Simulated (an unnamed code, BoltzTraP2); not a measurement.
# Carriers in HBr, part 3 of 3

How do electrons and holes move in HBr? Find the band edges, their curvature and the transport coefficients against doping.

unnamed code; DFT LDA, scalar-relativistic, plane waves, PAW.

So far, gap on the ground-state mesh (eV): step 2 (a first look on a coarse mesh) 4.35; step 4 (relaxing the structure) 4.32; step 5 (tight relaxation) 4.32; step 6 (band mesh and path) 4.32; step 7 (effective masses) 4.32.

### 9. The same bands in BoltzTraP2

BoltzTraP2 reads the same dense bands, as an independent check.

This step: DFT LDA, scalar-relativistic, plane waves, PAW; rigid bands, constant relaxation time (BoltzTraP2 26.3.1).

Run with:

```sh
$ btp2 -vv -n 2 interpolate -m 5 -e -0.15 -E 0.15 boltztrap.boltztrap
$ btp2 -vv -n 2 integrate interpolation.bt2 250:800:250
```

Run time: 4.3 s. Hardware: 2 threads of Intel Xeon 6975P-C (Granite Rapids), shared host; peak memory 0.53 GiB.

Resolved: 1.6 or more steps of the interpolation mesh to the thermal or Fermi wavevector, and some 400 points in the thermal shell; interpolated between the rows of .condtens and .halltens to the stated doping. Transport, by row:

```
T (K)  doping (cm^-3, + holes)  mu - E_VBM (eV)  S x (uV/K)  S y (uV/K)  S z (uV/K)  sigma/tau x (1/(Ω m s))  sigma/tau y (1/(Ω m s))  sigma/tau z (1/(Ω m s))  kappa_e/tau x (W/(m K s))  kappa_e/tau y (W/(m K s))  kappa_e/tau z (W/(m K s))  R_H xyz, B along z (cm³/C)  resolved by the mesh
  250                 -1.00e21            4.585       -48.1       -38.7       -39.8                  1.39e19                  5.51e19                  5.43e19                    7.68e13                    3.60e14                    3.31e14                    -0.00719                    no
  250                 -3.00e20            4.455       -97.6       -69.4       -81.8                  3.36e18                  1.75e19                  1.58e19                    1.96e13                    1.05e14                    8.73e13                     -0.0227                    no
  250                 -1.00e20            4.386        -155      -117.3      -123.2                  8.48e17                  6.02e18                  4.86e18                    5.54e12                    3.65e13                    3.08e13                     -0.0658                    no
  250                 -3.00e19            4.337        -223        -187      -192.4                  2.23e17                  1.94e18                  1.50e18                    1.50e12                    1.03e13                    8.61e12                      -0.211                    no
  250                 -1.00e19            4.306      -306.7      -269.3      -275.1                  7.18e16                  6.69e17                  5.14e17                    4.68e11                    3.43e12                    2.75e12                      -0.624                    no
  250                 -1.00e18            4.253      -499.9        -461      -469.9                  7.04e15                  6.85e16                  5.18e16                    4.53e10                    3.41e11                    2.63e11                       -6.16                    no
  250                  1.00e18           0.0824       537.6       559.7       551.2                  5.74e16                  7.65e15                  7.67e15                    2.37e11                    4.02e10                    4.11e10                        5.98                   yes
  250                  1.00e19           0.0314       340.5       363.6       355.5                  5.72e17                  7.67e16                  7.65e16                    2.38e12                    4.04e11                    4.13e11                       0.596                   yes
  250                  3.00e19           0.0045       248.7       273.3       266.6                  1.70e18                  2.32e17                  2.28e17                    7.21e12                    1.22e12                    1.25e12                       0.196                   yes
  250                  1.00e20          -0.0317         154       181.4         180                  5.42e18                  7.91e17                  7.57e17                    2.45e13                    4.21e12                    4.18e12                      0.0562                    no
  250                  3.00e20          -0.0805        85.6       110.9         112                  1.39e19                  2.44e18                  2.35e18                    7.36e13                    1.37e13                    1.30e13                      0.0173                    no
  250                  1.00e21          -0.1729        40.8        63.8        61.1                  3.48e19                  8.43e18                  7.91e18                    2.00e14                    5.03e13                    4.86e13                     0.00438                   yes
  500                 -1.00e21            4.577       -83.1       -81.3       -86.2                  1.34e19                  5.67e19                  5.48e19                    1.43e14                    6.76e14                    6.57e14                    -0.00683                    no
  500                 -3.00e20            4.439      -160.4      -137.2      -146.5                  3.55e18                  1.74e19                  1.57e19                    3.81e13                    1.99e14                    1.80e14                     -0.0228                    no
  500                 -1.00e20            4.359      -242.9      -204.4      -216.8                  1.03e18                  5.96e18                  5.09e18                    1.18e13                    6.72e13                    5.97e13                     -0.0667                    no
  500                 -3.00e19            4.293        -339      -293.6      -306.4                  2.87e17                  1.83e18                  1.52e18                    3.46e12                    2.03e13                    1.80e13                      -0.219                   yes
  500                 -1.00e19            4.241      -430.8      -383.3      -396.3                  9.33e16                  6.15e17                  5.07e17                    1.14e12                    6.78e12                    5.98e12                      -0.652                   yes
  500                 -1.00e18             4.14      -627.8      -579.4      -592.4                  9.22e15                  6.18e16                  5.08e16                    1.14e11                    6.77e11                    5.96e11                        -6.5                   yes
  500                  1.00e18           0.2138       625.3       666.6       664.8                  4.70e16                  8.08e15                  7.80e15                    3.74e11                    9.03e10                    8.93e10                        5.28                   yes
  500                  1.00e19           0.1137       427.5         469       467.4                  4.68e17                  8.09e16                  7.81e16                    3.75e12                    9.16e11                    9.05e11                       0.526                   yes
  500                  3.00e19           0.0645       334.1       375.8       374.5                  1.39e18                  2.43e17                  2.34e17                    1.12e13                    2.77e12                    2.73e12                       0.174                   yes
  500                  1.00e20           0.0061       234.9       276.7       276.1                  4.48e18                  8.16e17                  7.84e17                    3.74e13                    9.42e12                    9.24e12                      0.0512                   yes
  500                  3.00e20          -0.0585       152.5       194.1       194.2                  1.23e19                  2.48e18                  2.38e18                    1.10e14                    2.98e13                    2.91e13                      0.0162                   yes
  500                  1.00e21          -0.1606        81.5       124.5         127                  3.25e19                  8.56e18                  8.17e18                    3.29e14                    1.13e14                    1.12e14                     0.00427                   yes
  750                 -1.00e21            4.562      -112.4      -120.1      -126.3                  1.29e19                  5.67e19                  5.53e19                    1.79e14                    1.03e15                    1.02e15                    -0.00673                   yes
  750                 -3.00e20            4.413      -202.6      -188.5      -198.5                  3.65e18                  1.73e19                  1.60e19                    5.22e13                    3.00e14                    2.83e14                     -0.0226                    no
  750                 -1.00e20            4.317      -292.3      -266.8      -279.1                  1.14e18                  5.86e18                  5.24e18                    1.69e13                    1.00e14                    9.28e13                     -0.0672                   yes
  750                 -3.00e19            4.229      -393.8      -363.1      -376.3                  3.30e17                  1.77e18                  1.56e18                    5.01e12                    3.02e13                    2.78e13                      -0.223                   yes
  750                 -1.00e19            4.155      -487.8      -455.3      -468.9                  1.09e17                  5.93e17                  5.20e17                    1.66e12                    1.01e13                    9.25e12                      -0.666                   yes
  750                 -1.00e18            4.005      -685.8      -652.5      -666.1                  1.08e16                  5.94e16                  5.20e16                    1.66e11                    1.00e12                    9.19e11                       -6.65                   yes
  750                  1.00e18           0.3668       681.8       746.9       748.8                  3.85e16                  8.44e15                  8.16e15                    4.52e11                    1.79e11                    1.78e11                        4.74                   yes
  750                  1.00e19           0.2174       483.8       549.2       551.1                  3.84e17                  8.45e16                  8.16e16                    4.52e12                    1.81e12                    1.79e12                       0.473                   yes
  750                  3.00e19            0.145       389.9       455.5       457.5                  1.14e18                  2.54e17                  2.45e17                    1.36e13                    5.45e12                    5.40e12                       0.157                   yes
  750                  1.00e20           0.0626       288.9         355       357.3                  3.72e18                  8.50e17                  8.21e17                    4.49e13                    1.84e13                    1.82e13                      0.0464                   yes
  750                  3.00e20          -0.0208       201.7       269.3       272.2                  1.04e19                  2.58e18                  2.49e18                    1.32e14                    5.69e13                    5.62e13                      0.0149                   yes
  750                  1.00e21          -0.1359         120       193.2       197.4                  2.88e19                  8.89e18                  8.63e18                    4.06e14                    2.04e14                    2.00e14                     0.00401                   yes
```

### 10. Another input tried, k-mesh 6×6×6

In this try the input is made faulty on purpose, to show what that does.

An input tried on the way.

This step: DFT LDA, scalar-relativistic, plane waves, PAW (unnamed code).

Input file input.yaml:

```yaml
crystal:
  lattice:
    - [2.9821900549, -2.4905302199, 0.0]
    - [2.9821900549, 2.4905302199, 0.0]
    - [0.0, 0.0, 5.0398964628]
  atoms:
    - { symbol: H, position: [0.033135531, 0.966864469, 0.8033649875] }
    - { symbol: H, position: [0.966864469, 0.033135531, 0.3033649875] }
    - { symbol: Br, position: [0.2488898217, 0.7511101783, 0.0176350125] }
    - { symbol: Br, position: [0.7511101783, 0.2488898217, 0.5176350125] }
kpoints:
  mp_grid: { grid: [6, 6, 6] }
hamiltonian:
  xc: lda
scf:
  occupations: { method: fixed }
output:
  forces: true
  stress: true
  eigenvalues: true
  eigenstates: { kpoints: [[0, 0, 0]], nscf_kmesh: { grid: [4, 4, 4] } }
```

Run with:

```sh
$ dft run input.yaml --threads 2 --pin off --max-ram 5120MiB --backend cpu --events-out ev --progress --plain --runs-dir out
```

Wall time 0.07 s (2 threads); peak memory 0.18 GiB.

The input was rejected at the start.

The program's message: “Error: inconsistent input (output.eigenstates.nscf_kmesh, output.eigenstates.kpoints): are both given — the table is made on a mesh or at listed k-points; remove one”

The fault put into the input: a mesh and a list of points at once; the table takes one of them.

### 11. Another input tried, k-mesh 6×6×6 (run 2)

input.yaml, as its differences from that of step 10:

```diff
@@ -20,2 +20,2 @@
   eigenvalues: true
-  eigenstates: { kpoints: [[0, 0, 0]], nscf_kmesh: { grid: [4, 4, 4] } }
+  boltztrap: { nscf_kmesh: [0, 12, 12] }
```

Run time: 0.01 s. Hardware: 2 threads; peak memory 0.18 GiB.

The input was rejected at the start.

The program's message: “Error: YAML parse error: error: line 21 column 29: invalid value: integer `0`, expected a nonzero u8
  --> <input>:21:29
   |
19 |   stress: true
20 |   eigenvalues: true
21 |   boltztrap: { nscf_kmes …”

The fault put into the input: a mesh division of zero.

### 12. Summary of results

| Property | Result |
| --- | --- |
| gap | 4.315 eV, indirect |
| valence-band maximum | Γ |
| conduction-band minimum | Y |
| electron masses (mₑ) | 0.361, 0.521, 3.8 |
| hole masses (mₑ) | 0.363, 3.62, 3.68 |
| Seebeck coefficient at 300 K, n-type 1e19 cm⁻³ (x, y, z) | -342, -299, -309 µV/K |
| Seebeck coefficient at 300 K, p-type 1e19 cm⁻³ (x, y, z) | 359, 388, 385 µV/K |

What this shows: HBr has an indirect gap of 4.32 eV at this level, from Γ to Y, with conductivity masses of 0.60 mₑ (from the curvature) for electrons and 0.91 mₑ for holes. The conduction valley is strongly anisotropic: its heaviest mass is 11 times its lightest. A second conduction valley lies only 0.085 eV higher and fills at high doping or temperature. At 1e20 cm⁻³ and 300 K the power factor over τ is about equal for electrons and holes. Between 1e17 and 1e18 cm⁻³ the Seebeck coefficient of holes falls by 198 µV/K, the (k/e) ln 10 = 198 µV/K a decade of a non-degenerate gas. Holes in wide-gap halides tend to trap themselves and hop, and such crystals are hard to dope, so the p-type rows are formal. The order of the valleys is fragile: by their volume potentials in LDA the Γ valley drops below the Y valley at a volume change of about +1.5 %, while the starting entry lies at +24.8 %, beyond that point. Semilocal functionals usually give gaps that are too small, and light masses that are too light along with them. Spin–orbit coupling is left out, which can shift and split bands of the heavier elements.

[Launcher and loader lines and one remark on files are left out of these logs.]

[Logs are printed without paths, hosts, clocks, repeated set-up lines and the standing remarks that a program may print on its own settings, such as how far it seeks lower states.]

[Hosts, paths, dates, database ids (printed as entryN), source tags and the programs' standing remarks are cut or masked in the printed files.]
